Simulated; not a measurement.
# Lattice dynamics of Lu2Ti2O7 (Fd-3m), part 2 of 3

Aim: the vibrations of Lu2Ti2O7 (Fd-3m), their spectra, and whether the structure is stable.

DFT PBEsol, scalar-relativistic, plane waves, PAW; PAW set soft_1.

So far. Step 3 (Relaxing to small forces for the phonons): The largest force component left is 0.14 meV/Å and the pressure is 0.000 GPa, within the tolerances set. The cell now holds 11.24 Å³/atom. The relaxed cell has a = 9.964 Å (conventional setting).

### Step 4. Modes at Γ

The zone centre comes first: it holds the modes that light can see, as far as symmetry allows. The response to a homogeneous field gives the Born charges and the dielectric tensor, and its change with displacement the Raman tensors.

Input file input.yaml:

```yaml
crystal:
  lattice:
    - [0.0, 4.9819930367, 4.9819930367]
    - [4.9819930367, 0.0, 4.9819930367]
    - [4.9819930367, 4.9819930367, 0.0]
  atoms:
    - { symbol: Lu, position: [0.625, 0.625, 0.125] }
    - { symbol: Lu, position: [0.625, 0.125, 0.625] }
    - { symbol: Lu, position: [0.125, 0.625, 0.625] }
    - { symbol: Lu, position: [0.625, 0.625, 0.625] }
    - { symbol: Ti, position: [0.125, 0.125, 0.625] }
    - { symbol: Ti, position: [0.125, 0.625, 0.125] }
    - { symbol: Ti, position: [0.625, 0.125, 0.125] }
    - { symbol: Ti, position: [0.125, 0.125, 0.125] }
    - { symbol: O, position: [0.75, 0.75, 0.75] }
    - { symbol: O, position: [0.5, 0.5, 0.5] }
    - { symbol: O, position: [0.0423704618, 0.4576295382, 0.0423704618] }
    - { symbol: O, position: [0.7923704618, 0.2076295382, 0.7923704618] }
    - { symbol: O, position: [0.0423704618, 0.0423704618, 0.4576295382] }
    - { symbol: O, position: [0.4576295382, 0.0423704618, 0.0423704618] }
    - { symbol: O, position: [0.0423704618, 0.4576295382, 0.4576295382] }
    - { symbol: O, position: [0.4576295382, 0.4576295382, 0.0423704618] }
    - { symbol: O, position: [0.4576295382, 0.0423704618, 0.4576295382] }
    - { symbol: O, position: [0.2076295382, 0.7923704618, 0.7923704618] }
    - { symbol: O, position: [0.7923704618, 0.2076295382, 0.2076295382] }
    - { symbol: O, position: [0.2076295382, 0.7923704618, 0.2076295382] }
    - { symbol: O, position: [0.7923704618, 0.7923704618, 0.2076295382] }
    - { symbol: O, position: [0.2076295382, 0.2076295382, 0.7923704618] }
kpoints:
  mp_grid: { grid: [4, 4, 4] }
hamiltonian:
  xc: pbesol
  pseudopotentials: { kind: paw, paw: { folder: soft_1 }, xc_functional: pbe }
scf:
  occupations: { method: fixed }
output:
  eigenvalues: true
phonons:
  method: dfpt
  dielectric: true
  rigid_motions: translations
  raman: true
```

Started as:

```sh
$ dft run input.yaml --threads 16 --pin off --max-ram 61440MiB --backend cuda --events-out ev --progress --plain --runs-dir out --max-vram 78GiB
```

Numbers of over 12 decimals in the logs are rounded to 6 here.

Output:

```text
[...]
concurrent solve slots: 12 of 16 are kept, ahead of what memory takes: no pass of the eigensolver takes more rounds on 12
[...]
Crystal: 22 atoms, lattice volume = 247.309 Å³
Basis set: ecut = 420 eV, 4909 PW (Γ), exchange–correlation on 96×96×96 points (8 copies of the dense FFT grid, shifted against one another)
Bands: 140, of which v1, the nominal top of the filled ones, is band 116 counted from 1 (115 counted from 0)
Symmetry: 48 space group operations
k-points: 36 of 64 (irreducible under 1 space group operation, time reversal used)
[...]
SCF iter   1: F=—  HF=-76245.785169 eV  |F-HF|=—  |Δ(HF+E_count)|=         —  Δρ=1.03e-1  dr2=4.11e1  ethr=3.10e-3  ⟨swp⟩=5.0  Hψ=17918  notcnv=0  defer=683
[...]
SCF iter   2: F=—  HF=-76236.916100 eV  |F-HF|=—  |Δ(HF+E_count)|=    8.87e0  Δρ=3.82e-2  dr2=5.58e0  ethr=3.10e-3  ⟨swp⟩=4.1  Hψ=15145  notcnv=0  defer=617
[...]
SCF iter  16: F=-76234.129725 eV  HF=-76234.129725 eV  |F-HF|=0.00e0  |Δ(HF+E_count)|=  4.37e-11  Δρ=1.33e-7  dr2=3.69e-11  ethr=1.00e-12  ⟨swp⟩=20.4  Hψ=54865  notcnv=0
SCF 1 converged in 16 iterations: F = -76234.129725 eV  dr2 = 3.69e-11
[...]
NSCF: frozen V_eff on 1 k-points
[...]
DFPT response loops at q = (0, 0, 0) (fractional): preconditioner auto → Resta (q_TF=auto, 2.699 Å⁻¹)  ε∞=4.8 (no band partly filled); β = 1.00, the filter's whole step (`scf.mixing.beta` (0.50) is not read by the response loops at its default; to damp them type it under 1.00, their step now; it binds the ground state too); Anderson in place of MSR1; while a model of the screening serves, it and β = 1 on shorter waves in the place of filter and β
[...]
SCF 1 converged in 11 iterations: F = -76232.864115 eV  dr2 = 8.25e-12
[...]
SCF converged after 16 iterations
[...]
ω (cm⁻¹)  modes    IR ((D/Å)²/amu)  static Raman (Å⁴/amu)  depolarisation
        -29.25      2           193.9226                 0.0000               —
        -26.05      3             0.0000                 0.0000               —
         42.83      3             0.0000                 0.0000               —
         45.29      2             0.0000                 0.0000               —
         54.08      1             0.0304                 0.0000               —
         71.67      2            92.8054                 0.0000               —
        119.21      1             0.1650                 0.0000               —
        137.14      2            84.6078                 0.0000               —
        159.52      2             0.0000                 0.0000               —
        189.57      1             0.3647                 0.0000               —
        201.12      2            44.7195                 0.0000               —
        221.11      1             0.0000                 0.0000               —
        251.99      3             0.0000                 0.0000               —
        289.40      3             0.0000                 0.0000               —
        299.11      1             6.5653                 0.0000               —
        299.44      3             0.0000               793.9156           0.750
        323.79      2             0.0000               168.3056           0.750
        351.06      1             0.0000                 0.0000               —
        371.43      2           187.2005                 0.0000               —
        386.01      1             0.0000                 0.0000               —
        427.45      1             0.0063                 0.0000               —
        427.48      2             0.1579                 0.0000               —
        439.78      3             0.0000                26.9643           0.750
        472.61      2             0.0000                 0.0000               —
        498.00      1             0.0000               954.7660           0.000
        521.83      1             5.7780                 0.0000               —
        531.31      2            15.6139                 0.0000               —
        556.51      3             0.0000                 0.0000               —
        564.45      3             0.0000                 0.3402           0.750
        598.19      3             0.0000                 0.0000               —
        711.72      1           296.6040                 0.0000               —
        787.20      3             0.0000                 4.2441           0.750
  optical modes at Γ + LO–TO along q̂ = [0.0000, 0.0000, 1.0000]:
      ω (cm⁻¹)  modes    IR ((D/Å)²/amu)  static Raman (Å⁴/amu)  depolarisation
        -29.25      2           193.9226                 0.0000               —
        -26.05      3             0.0000                 0.0000               —
         42.83      3             0.0000                 0.0000               —
         45.29      2             0.0000                 0.0000               —
         54.08      1             0.0304                 0.0000               —
         71.67      2            92.8054                 0.0000               —
        119.21      1             0.1650                 0.0000               —
        137.14      2            84.6078                 0.0000               —
        159.52      2             0.0000                 0.0000               —
        189.57      1             0.3647                 0.0000               —
        201.12      2            44.7195                 0.0000               —
        221.11      1             0.0000                 0.0000               —
        251.99      3             0.0000                 0.0000               —
        289.40      3             0.0000                 0.0000               —
        299.11      1             6.5653                 0.0000               —
        299.44      3             0.0000               793.9156           0.750
        323.79      2             0.0000               168.3056           0.750
        351.06      1             0.0000                 0.0000               —
        371.43      2           187.2005                 0.0000               —
        386.01      1             0.0000                 0.0000               —
        427.45      1             0.0063                 0.0000               —
        427.48      2             0.1579                 0.0000               —
        439.78      3             0.0000                26.9643           0.750
        472.61      2             0.0000                 0.0000               —
        498.00      1             0.0000               954.7660           0.000
        521.83      1             5.7780                 0.0000               —
        531.31      2            15.6139                 0.0000               —
        556.51      3             0.0000                 0.0000               —
        564.45      3             0.0000                 0.3402           0.750
        598.19      3             0.0000                 0.0000               —
        711.72      1           296.6040                 0.0000               —
        787.20      3             0.0000                 4.2441           0.750
```

It took 59 s on 1 × NVIDIA GB200 with 16 threads of Arm Neoverse V2, shared host; peak memory 5.9 GiB.

Reading the cycles: dr2 is the Hartree energy of the density residual (eV), the measure of convergence; HF is the Harris–Foulkes estimate of the energy, which meets the free energy F at convergence.

This step gave:

```yaml
sum_rule_residual_before_enforcement: 6.61e-5 eV/Å²
miss_of_the_charge_sum_rule: 0.005177 e
estimated_error_of_the_dielectric_tensor: 0.02752
estimated_error_of_the_born_charges: 0.1372 e
point_group: m-3m
highest_optical_mode_at_the_zone_centre_no_lo_to_term: 787.2 cm⁻¹
lowest_optical_zone_centre_mode: -29.25 cm⁻¹
mean_high_frequency_dielectric_constant: 6.100
largest_born_charge_third_of_the_trace: 6.680 e
top_of_the_zone_centre_spectrum_with_the_field: 787.2 cm⁻¹
```

Without the LO-TO term. Patterns of degenerate modes are one choice out of their space. The modes at Γ (shares of kinetic energy by element, %) (negative means imaginary); the lowest 24 and highest 6 of 66:

```tsv
mode	frequency (cm⁻¹)	symmetry	Lu %	Ti %	O %
1	-29.2	T1u	10	83	7
2	-29.2	T1u	10	83	7
3	-29.2	T1u	10	83	7
4	-26.1	T2u	89	11	0
5	-26.1	T2u	89	11	0
6	-26.1	T2u	89	11	0
7	0.0	acoustic	63	17	20
8	0.0	acoustic	63	17	20
9	0.0	acoustic	63	17	20
10	42.8	T2u	11	88	1
11	42.8	T2u	11	88	1
12	42.8	T2u	11	88	1
13	45.3	Eu	95	2	3
14	45.3	Eu	95	2	3
15	71.7	T1u	66	3	31
16	71.7	T1u	66	3	31
17	71.7	T1u	66	3	31
18	137.1	T1u	33	3	64
19	137.1	T1u	33	3	64
20	137.1	T1u	33	3	64
21	159.5	Eu	1	22	77
22	159.5	Eu	1	22	77
23	201.1	T1u	21	3	76
24	201.1	T1u	21	3	76
61	598.2	T2u	0	1	99
62	598.2	T2u	0	1	99
63	598.2	T2u	0	1	99
64	787.2	T2g	0	0	100
65	787.2	T2g	0	0	100
66	787.2	T2g	0	0	100
```

Displacements in mode 1 (-29.2 cm⁻¹), the largest set to 1:
```
Lu1 -0.16 -0.18  0.16
Lu2  0.01 -0.12  0.10
Lu3 -0.05 -0.06  0.05
Lu4 -0.09 -0.12 -0.01
Ti5  0.83  1.00 -0.84
Ti6 -0.01  0.69 -0.53
Ti7  0.31  0.37 -0.32
Ti8  0.51  0.68 -0.01
O9  -0.14 -0.23  0.14
O10 -0.14 -0.23  0.14
O11 -0.14 -0.26  0.14
O12 -0.08 -0.26  0.09
O13 -0.06 -0.15  0.16
O14 -0.15 -0.21  0.16
O15 -0.15 -0.15  0.07
O16 -0.16 -0.21  0.16
```

Displacements in mode 66 (787.2 cm⁻¹), the largest set to 1:
```
Lu1  0.00  0.00  0.00
Lu2  0.00  0.00  0.00
Lu3  0.00  0.00  0.00
Lu4  0.00  0.00  0.00
Ti5  0.00  0.00  0.00
Ti6  0.00  0.00  0.00
Ti7  0.00  0.00  0.00
Ti8  0.00  0.00  0.00
O9  -0.04 -0.02  0.01
O10  0.04  0.02 -0.01
O11  0.50 -0.03  0.36
O12 -0.98  0.03  0.92
O13  1.00  0.94  0.03
O14 -0.07  0.06 -0.02
O15 -0.07  0.54 -0.54
O16  0.48 -0.34  0.03
```

Optical modes at the zone centre, without and with the macroscopic field of the longitudinal modes; each column is sorted by frequency, so a row need not hold one and the same mode. Modes with and without the field, by row, the first 40 of 63 rows:

```tsv
rank among optical modes	no field (cm⁻¹)	q along (1, 0, 0) (cm⁻¹)
1	-29.2	-29.2
2	-29.2	-29.2
3	-29.2	-26.1
4	-26.1	-26.1
5	-26.1	-26.1
6	-26.1	42.8
7	42.8	42.8
8	42.8	42.8
9	42.8	45.3
10	45.3	45.3
11	45.3	54.1
12	71.7	71.7
13	71.7	71.7
14	71.7	119.2
15	137.1	137.1
16	137.1	137.1
17	137.1	159.5
18	159.5	159.5
19	159.5	189.6
20	201.1	201.1
21	201.1	201.1
22	201.1	221.1
23	221.1	252
24	252	252
25	252	252
26	252	289.4
27	289.4	289.4
28	289.4	289.4
29	289.4	299.1
30	299.4	299.4
31	299.4	299.4
32	299.4	299.4
33	323.8	323.8
34	323.8	323.8
35	351.1	351.1
36	371.4	371.4
37	371.4	371.4
38	371.4	386
39	386	427.4
40	427.5	427.5
```

Born charge (rows field, columns displacement) (e), principal values of the symmetric part by kind of site:

```tsv
atom	atoms with these values	low	middle	high	mean
Lu1	4	3.88	3.99	3.99	3.95
Ti5	4	6.31	6.86	6.86	6.68
O9	2	-2.65	-2.65	-2.65	-2.65
O11	12	-4.88	-2.52	-1.91	-3.10
```

In full for Ti5:

```
 6.68 -0.18  0.18
-0.18  6.68  0.18
 0.18  0.18  6.68
```

High-frequency dielectric tensor:

```
6.10 0.00 0.00
0.00 6.10 0.00
0.00 0.00 6.10
```

Transverse modes; imaginary modes are left out. Lines of the infrared spectrum (strongest = 100):

```tsv
position (cm⁻¹)	label	relative intensity
43	T2u	0.0
45	Eu	0.0
72	T1u	50
137	T1u	45
160	Eu	0.0
201	T1u	24
221	A2u	0.0
252	T1g	0.0
289	T2u	0.0
299	T2g	0.0
324	Eg	0.0
351	A2u	0.0
371	T1u	100
386	A2u	0.0
428	T1u	0.1
440	T2g	0.0
473	Eu	0.0
498	A1g	0.0
531	T1u	8.3
556	T1g	0.0
564	T2g	0.0
598	T2u	0.0
787	T2g	0.0
```

Activity x (w_L - w)^4 (n + 1)/w, 532 nm, 300 K; imaginary modes are left out; modes without the macroscopic field alone. Raman lines, with heights relative to the strongest:

```tsv
position (cm⁻¹)	label	relative intensity
43	T2u	0.0
45	Eu	0.0
72	T1u	0.0
137	T1u	0.0
160	Eu	0.0
201	T1u	0.0
221	A2u	0.0
252	T1g	0.0
289	T2u	0.0
299	T2g	100
324	Eg	19
351	A2u	0.0
371	T1u	0.0
386	A2u	0.0
428	T1u	0.0
440	T2g	1.9
473	Eu	0.0
498	A1g	58
531	T1u	0.0
556	T1g	0.0
564	T2g	0.0
598	T2u	0.0
787	T2g	0.1
```

Before it was imposed, the acoustic sum rule was missed by 6.6e-5 eV/Å² and the charge sum rule by 0.0052 e. Small misses are needed for a sound result but don't prove that mesh and cutoff are converged. The lowest optical mode is imaginary, 29.2i cm⁻¹, so the energy falls along it.

[end of part 2 of 3]

[Logs are printed without paths, hosts, clocks, repeated set-up lines and the standing remarks that a program may print on its own settings, such as how far it seeks lower states.]

[Hosts, paths, dates, database ids (printed as entryN), source tags and the programs' standing remarks are cut or masked in the printed files.]
